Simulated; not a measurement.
Entries from a set of simulations; values are calculated unless marked as measured.

TiS2 (P-3m1): phonons and vibrational spectra. Symmetry: P-3m1, No. 164, trigonal system. Conventional cell: a = 3.352 Å, b = 3.352 Å, c = 5.637 Å, α = 90.00°, β = 90.00°, γ = 120.00°. Ti has 6 S at 2.40 Å nearest. Nearest to S lie 3 Ti at 2.40 Å. Farther neighbours and most contacts between anions are not listed. The calculation used DFT PBEsol, scalar-relativistic, plane waves, PAW, with cutoff 420 eV, 15×15×8 k-mesh, Methfessel-Paxton occupations, smearing width 0.15 eV in one of its runs. The space group after relaxation (within 0.01 Å) is P-3m1 and the volume per atom is 18.3 Å³. The electronic character is no gap on this mesh and the highest optical mode at the zone centre (no LO-TO term) is 375 cm⁻¹. The lowest optical zone-centre mode is 178 cm⁻¹ and the imaginary modes at Γ (the only wavevector solved) are none. It took 3 runs, 55 s in all on 4 threads of Arm Neoverse V2, shared host (the runs of this entry). The structure is stable against zone-centre distortions, since no mode there is imaginary; other wavevectors were not solved, so zone-boundary instabilities are untested. The optical modes at Γ span 178 to 375 cm⁻¹. The database entry behind the starting cell is an old determination (1949). With no gap, or one that is small against the smearing, the frequencies hang on the k mesh and the smearing, most of all near Kohn anomalies. A semilocal functional can close a gap that the real compound would have, so the metallic treatment may be an artefact of the level. These are harmonic frequencies at zero temperature: anharmonic shifts, linewidths and thermal expansion are left out.

[Hosts, paths, dates, database ids (printed as entryN), source tags and the programs' standing remarks are cut or masked in the printed files.]
